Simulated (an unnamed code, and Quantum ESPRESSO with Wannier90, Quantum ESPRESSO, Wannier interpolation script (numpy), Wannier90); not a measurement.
## TlCrTe2 in the unnamed code and in Quantum ESPRESSO with Wannier90

Aim: run one cell of TlCrTe2 through two programs and see how far the Hall conductivities agree.

Program: unnamed code, and Quantum ESPRESSO with Wannier90. Level of theory: PBE, plane waves, spinors with spin–orbit coupling; Wannier interpolation. Results are calculated unless marked as measured.

Report form: the programs' logs are mostly left out.

## 1. The structure

The structure is trigonal, space group P-3m1 (No. 164). Conventional cell: a = 4.110 Å, b = 4.110 Å, c = 7.949 Å, α = 90.00°, β = 90.00°, γ = 120.00°. Nearest to Cr lie 6 Te at 2.78 Å. Tl has 6 Te at 3.46 Å nearest. Te has 3 Cr at 2.78 Å and 3 Tl at 3.46 Å nearest. Farther neighbours and most contacts between anions are not listed.

The cell is taken from the Materials Project. The cell comes from a database of computed structures and need not be a phase that has been made.

## 2. The state with spin–orbit coupling, the unnamed code

Without spin–orbit coupling the anomalous Hall conductivity of a collinear magnet vanishes, so the run uses two-component states. It also sets the energy scale for the windows of the Wannier step. With the coupling on, the direction of the moments lowers the symmetry and decides which components may be finite. A path through the zone is solved too, as a test for the model.

Starting order: parallel moments, majority spin along (0.00, 0.00, 1.00).

input.yaml reads:

```yaml
crystal:
  lattice:
    - [4.1098329924, 0.0, 0.0]
    - [-2.0549164962, 3.5592197767, 0.0]
    - [0.0, 0.0, 7.94888338]
  atoms:
    - { symbol: Cr, position: [0.0, 0.0, 0.5], spin: 3.0, spin_axis: [0.0, 0.0, 1.0] }
    - { symbol: Tl, position: [0.0, 0.0, 0.0] }
    - { symbol: Te, position: [0.66666667, 0.33333333, 0.68330262] }
    - { symbol: Te, position: [0.33333333, 0.66666667, 0.31669738] }
kpoints:
  mp_grid: { grid: [6, 6, 3] }
  band_path:
    path:
      - [0.0, 0.0, 0.0]
      - [0.5, 0.0, 0.0]
      - [0.3333333333, 0.3333333333, 0.0]
      - [0.0, 0.0, 0.0]
      - [0.0, 0.0, 0.5]
      - [0.5, 0.0, 0.5]
    npoints: 15
scf:
  occupations: { method: fermi_dirac, width: 0.05 }
  n_extra_bands: 17
  max_iter: 120
hamiltonian:
  xc: pbe
  pseudopotentials: { kind: nc_fr }
magnetization:
  noncollinear: true
  spin_orbit: true
basis:
  ecutwfc: 1020.0
output:
  write_bands: true
  eigenvalues: true
checkpoint:
  write: ck
```

Run with:

```console
dft run input.yaml --threads 4 --pin off --max-ram 9216MiB --backend cpu --events-out ev --progress --plain --runs-dir out
```

Elapsed: 2.6 min, on 4 threads of Arm Neoverse V1, shared host; peak memory 3.1 GiB; 10 min of CPU time.

This step gave:

```yaml
fermi_energy: 9.767 eV
magnetization: 3.108 μB
```

The run ends ferromagnetic, in the typed pattern.

The cutoff lies under the one recommended for these potentials, to save time; total energies need not be converged at it.

## 3. Wannier functions

The dense sums are done on a tight-binding model made from this coarse mesh. The frozen window covers the Fermi energy, where the model has to be best; the outer window reaches high to give the trial orbitals states to project on.

Trial orbitals: Cr 4s, Cr 3d, Tl 6s, Tl 6p, Tl 5d, Te 5s and Te 5p (46 spinor functions). The windows are counted from the Fermi energy of the run before: outer to 11.8 eV above it, frozen to 3.0 eV.

input.yaml, the sections that differ from step 2:

```yaml
kpoints:
  mp_grid: { grid: [6, 6, 3] }
checkpoint:
  read: ck
  post_process_only: true
output:
  wannier:
    kmesh: [4, 4, 3]
    projections:
      - { species: Cr, l: s, shell: 4 }
      - { species: Cr, l: d, shell: 3 }
      - { species: Tl, l: s, shell: 6 }
      - { species: Tl, l: p, shell: 6 }
      - { species: Tl, l: d, shell: 5 }
      - { species: Te, l: s, shell: 5 }
      - { species: Te, l: p, shell: 5 }
    seedname: w
    disentanglement:
      window: [-3.15, 21.58]
      frozen_window: [-3.15, 12.77]
      conv_tol: 1.0e-07
      mix: 1.0
    minimise: true
    conv_tol: 1.0e-05
    max_iter: 1500
    write_tb: true
    ahc: { kmesh: [12, 12, 9], sigma_tolerance_s_per_cm: 25.0 }
# crystal, scf, hamiltonian, magnetization, basis: as in step 2
```

Wall time 2.5 min (4 threads); peak memory 2.1 GiB; 9.7 min of CPU time.

Read from the output:

* gauge-invariant spread: 60.44 Å²
* total spread: 73.87 Å²
* line searches of the spread: 72
* subspace iterations: 41
* mean miss of frozen states between mesh points: 0.009358 eV

The run warns that some states missed the solver's threshold; the test on the path below shows whether that reached the model.

## 4. Berry-phase sums

Now the model is summed over the zone. Several meshes show the convergence; the finer ones use the symmetry of the state to skip equivalent points.

A script picks the subspace from the projections, lowers the spread by a short descent, and takes spin and orbital operators from the orthonormalised projections. Pairs of states closer than 0.02 eV are damped in the spin and orbital sums (the key broadening serves the optics alone). Meshes are rounded to multiples of the Wannier mesh, and the results are averaged over the point group, which imposes its zeros and equalities. The tops of the windows are set anew from the energies on the Wannier mesh. Vectors are given as (σ_yz, σ_zx, σ_xy). The axis is that of the majority spin, which the programs print as a positive magnetization (up less down electrons); the magnetic moment of electrons points against their spin, so papers that count along it give the other sign.

berry.in reads:

```
seed = w
model = projections
fermi_energy = 9.76698
temperature = 300
threads = 4
electrons = 31
moments = 0.000 0.000 2.915  -0.000 0.000 -0.006  -0.000 -0.000 -0.079  -0.000 -0.000 -0.079
meshes = 20 20 15  40 40 30  60 60 45
reduce_mesh = true
outer_window = -3.15 21.51
frozen_window = -3.15 12.77
subspace_iterations = 15
spread_steps = 150
start = atomic
broadening = 0.1
plane = -0.5 -0.5 -0.0  1 0 0  0 1 0
plane_points = 61
node_window = 0.2
node_mesh = 10
tight_binding_limit = true
bands_file = bands.tsv
path = 0 0 0  0.5 -0 0  0.33333333 0.33333333 0  0 0 0  0 0 0.5  0.5 -0 0.5
check_window = 1.5
```

Run with:

```console
python berry.py berry.in
```

Elapsed: 81 s, on 4 threads; peak memory 0.46 GiB; 3.6 min of CPU time.

The model follows the run's bands within 1.5 eV of the Fermi energy to 25 meV r.m.s. and 117 meV at worst, inside the 50 and 400 meV that were set as limits.

On the meshes from coarse to fine the Hall conductivity along the spin axis at 300 K reads -65, -91 and -89 S/cm. The last step changes it by about 2 %.

On the meshes from coarse to fine the spin Hall component z:xy at 300 K reads 93, 96 and 98 (hbar/e) S/cm. The last step changes it by about 3 %, in the same direction as the step before and not much less, so it is still drifting.

T = 300 K, mesh [60, 60, 45]. Anomalous Hall conductivity, xy against shift of the Fermi energy, zero at the neutral filling:

```
shift of the Fermi energy (eV)  anomalous Hall conductivity, xy (S/cm)
                         -1.50                                     137
                         -1.40                                      79
                         -1.30                                   -50.2
                         -1.20                                     120
                         -1.10                                     459
                         -1.00                                     571
                         -0.90                                     294
                         -0.80                                   -13.2
                         -0.65                                    -213
                         -0.55                                    -237
                         -0.45                                    -216
                         -0.35                                    -138
                         -0.25                                   -96.9
                         -0.15                                   -76.8
                         -0.05                                   -95.2
                          0.00                                   -89.1
                          0.05                                   -35.5
                          0.15                                    44.1
                          0.25                                     102
                          0.35                                     188
                          0.45                                     217
                          0.55                                     488
                          0.65                                    96.9
                          0.80                                    -363
                          0.90                                    -456
                          1.00                                    -432
                          1.10                                    -455
                          1.20                                    -670
                          1.30                                    -980
                          1.40                                    -623
                          1.50                                    -679
```

T = 300 K, mesh [60, 60, 45]. Spin Hall conductivity, z:xy against shift of the Fermi energy, zero at the neutral filling:

```
shift of the Fermi energy (eV)  spin Hall conductivity, z:xy ((hbar/e) S/cm)
                         -1.50                                           261
                         -1.40                                           237
                         -1.30                                           285
                         -1.20                                           234
                         -1.10                                           178
                         -1.00                                           282
                         -0.90                                           427
                         -0.80                                           467
                         -0.65                                           460
                         -0.55                                           431
                         -0.45                                           407
                         -0.35                                           390
                         -0.25                                           302
                         -0.15                                           214
                         -0.05                                           137
                          0.00                                          98.5
                          0.05                                          55.2
                          0.15                                           0.4
                          0.25                                         -37.5
                          0.35                                         -82.9
                          0.45                                          -126
                          0.55                                          -234
                          0.65                                         -30.9
                          0.80                                           169
                          0.90                                           153
                          1.00                                          45.2
                          1.10                                         -72.8
                          1.20                                          -224
                          1.30                                          -426
                          1.40                                          -352
                          1.50                                          -304
```

## 5. Self-consistent run, Quantum ESPRESSO

The second program starts from the same cell and the same pattern of moments (typed as fractions of the valence charge, somewhat larger).

Starting order: parallel moments, majority spin along (0.00, 0.00, 1.00).

scf.in reads:

```
&control
  calculation = 'scf', prefix = 'w', outdir = './tmp', pseudo_dir = './pseudo'
/
&system
  ibrav = 0, nat = 4, ntyp = 3
  ecutwfc = 80
  occupations = 'smearing', smearing = 'mp', degauss = 0.009996
  nbnd = 77
  noncolin = .true., lspinorb = .true.
  starting_magnetization(1) = 0.321, angle1(1) = 0.0000, angle2(1) = 0.0000
/
&electrons
  conv_thr = 1e-09, mixing_beta = 0.4, mixing_mode = 'plain', electron_maxstep = 100
/
CELL_PARAMETERS angstrom
 4.10983299 0.00000000 0.00000000
 -2.05491650 3.55921978 0.00000000
 0.00000000 0.00000000 7.94888338
ATOMIC_SPECIES
 Cr 1.0 Cr.upf
 Tl 1.0 Tl.upf
 Te 1.0 Te.upf
ATOMIC_POSITIONS crystal
 Cr 0.00000000 0.00000000 0.50000000
 Tl 0.00000000 0.00000000 0.00000000
 Te 0.66666667 0.33333333 0.68330262
 Te 0.33333333 0.66666667 0.31669738
K_POINTS automatic
 8 8 4 0 0 0
```

Run with:

```console
OMP_NUM_THREADS=1 mpirun -n 4 pw.x -nk 4 -in scf.in > scf.out
```

Hardware: 4 MPI ranks.

Read from the output:

```
Fermi energy           : 9.777 eV
magnetization          : 0, 0, 3.07 μB
absolute magnetization : 3.96 μB
```

The run ends ferromagnetic, in the typed pattern.

## 6. States on the Wannier mesh

This interface needs every point of a uniform mesh, without symmetry, and many empty states for the outer window.

nscf.in reads:

```
&control
  calculation = 'nscf', prefix = 'w', outdir = './tmp', pseudo_dir = './pseudo', verbosity = 'low'
/
&system
  ibrav = 0, nat = 4, ntyp = 3
  ecutwfc = 80
  occupations = 'smearing', smearing = 'mp', degauss = 0.009996
  nbnd = 99
  noncolin = .true., lspinorb = .true.
  starting_magnetization(1) = 0.321, angle1(1) = 0.0000, angle2(1) = 0.0000
  nosym = .true., noinv = .true.
/
&electrons
  conv_thr = 1e-09, mixing_beta = 0.4, mixing_mode = 'plain', electron_maxstep = 100, diago_full_acc = .true.
/
CELL_PARAMETERS angstrom
 4.10983299 0.00000000 0.00000000
 -2.05491650 3.55921978 0.00000000
 0.00000000 0.00000000 7.94888338
ATOMIC_SPECIES
 Cr 1.0 Cr.upf
 Tl 1.0 Tl.upf
 Te 1.0 Te.upf
ATOMIC_POSITIONS crystal
 Cr 0.00000000 0.00000000 0.50000000
 Tl 0.00000000 0.00000000 0.00000000
 Te 0.66666667 0.33333333 0.68330262
 Te 0.33333333 0.66666667 0.31669738
K_POINTS crystal
48
 0.0000000000 0.0000000000 0.0000000000 0.02083333
 0.0000000000 0.0000000000 0.3333333333 0.02083333
 0.0000000000 0.0000000000 0.6666666667 0.02083333
 ... (the rest of the uniform mesh)
```

Run with:

```console
OMP_NUM_THREADS=1 mpirun -n 4 pw.x -nk 4 -in nscf.in > nscf.out
```

Hardware: 4 MPI ranks.

## 7. The interface to Wannier90

Overlaps between neighbouring points give spreads and the position operator; the spin matrices serve the spin current.

pw2wan.in reads:

```
&inputpp
  outdir = './tmp', prefix = 'w', seedname = 'w'
  write_mmn = .true., write_amn = .true., write_spn = .true., spn_formatted = .true.
/
```

Run with:

```console
OMP_NUM_THREADS=1 mpirun -n 4 pw2wannier90.x -in pw2wan.in > pw2wannier90.out
```

Hardware: 4 MPI ranks.

## 8. Wannier90

The subspace is chosen for smoothness across the zone with the frozen states kept; with no localisation steps the functions are the projections of the trial orbitals on that subspace.

w.win reads:

```
num_wann = 46
num_bands = 71
exclude_bands = 1-28
dis_win_max = 20.81
dis_froz_max = 12.78
dis_num_iter = 100
dis_conv_tol = 1e-7
dis_mix_ratio = 0.8
num_iter = 0
conv_tol = 1e-6
conv_window = 4
num_print_cycles = 50
guiding_centres = true
spinors = true
spn_formatted = true
write_u_matrices = true
begin projections
f=0.000000,0.000000,0.500000:s;d
f=0.000000,0.000000,0.000000:s;p;d
f=0.666667,0.333333,0.683303:s;p
f=0.333333,0.666667,0.316697:s;p
end projections
begin unit_cell_cart
ang
 4.10983299 0.00000000 0.00000000
 -2.05491650 3.55921978 0.00000000
 0.00000000 0.00000000 7.94888338
end unit_cell_cart
begin atoms_frac
Cr 0.00000000 0.00000000 0.50000000
Tl 0.00000000 0.00000000 0.00000000
Te 0.66666667 0.33333333 0.68330262
Te 0.33333333 0.66666667 0.31669738
end atoms_frac
mp_grid = 4 4 3
begin kpoints
 0.0000000000 0.0000000000 0.0000000000
 0.0000000000 0.0000000000 0.3333333333
 0.0000000000 0.0000000000 0.6666666667
 ... (the rest of the uniform mesh)
end kpoints
```

Run with:

```console
OMP_NUM_THREADS=1 mpirun -n 4 wannier90.x w > wannier90.out
```

This step gave:

| Quantity | Value |
| --- | --- |
| gauge-invariant spread | 60.78 Å² |
| diagonal spread | 0.03608 Å² |
| off-diagonal spread | 26.25 Å² |
| total spread | 87.07 Å² |

Interpolated by postw90 (geninterp) along a path through the zone, the model misses the run's bands near the Fermi energy by 35 meV r.m.s. (191 meV at most).

(Part 1 of 2 ends here.)

[Logs and program files are shortened in this print: banners, set-up blocks, solver, clock and traceback lines can be left out without a mark of their own.]

[Logs are printed without paths, hosts, clocks, repeated set-up lines and the standing remarks that a program may print on its own settings, such as how far it seeks lower states.]

[Hosts, paths, dates, database ids (printed as entryN), source tags and the programs' standing remarks are cut or masked in the printed files.]

[Where a cell is said to come from a database of computed structures, the database is the Materials Project.]

[Lattice constants of own cells that a recipe calls measured were typed without a cited source.]

[This study's Quantum ESPRESSO runs used version 7.5.]
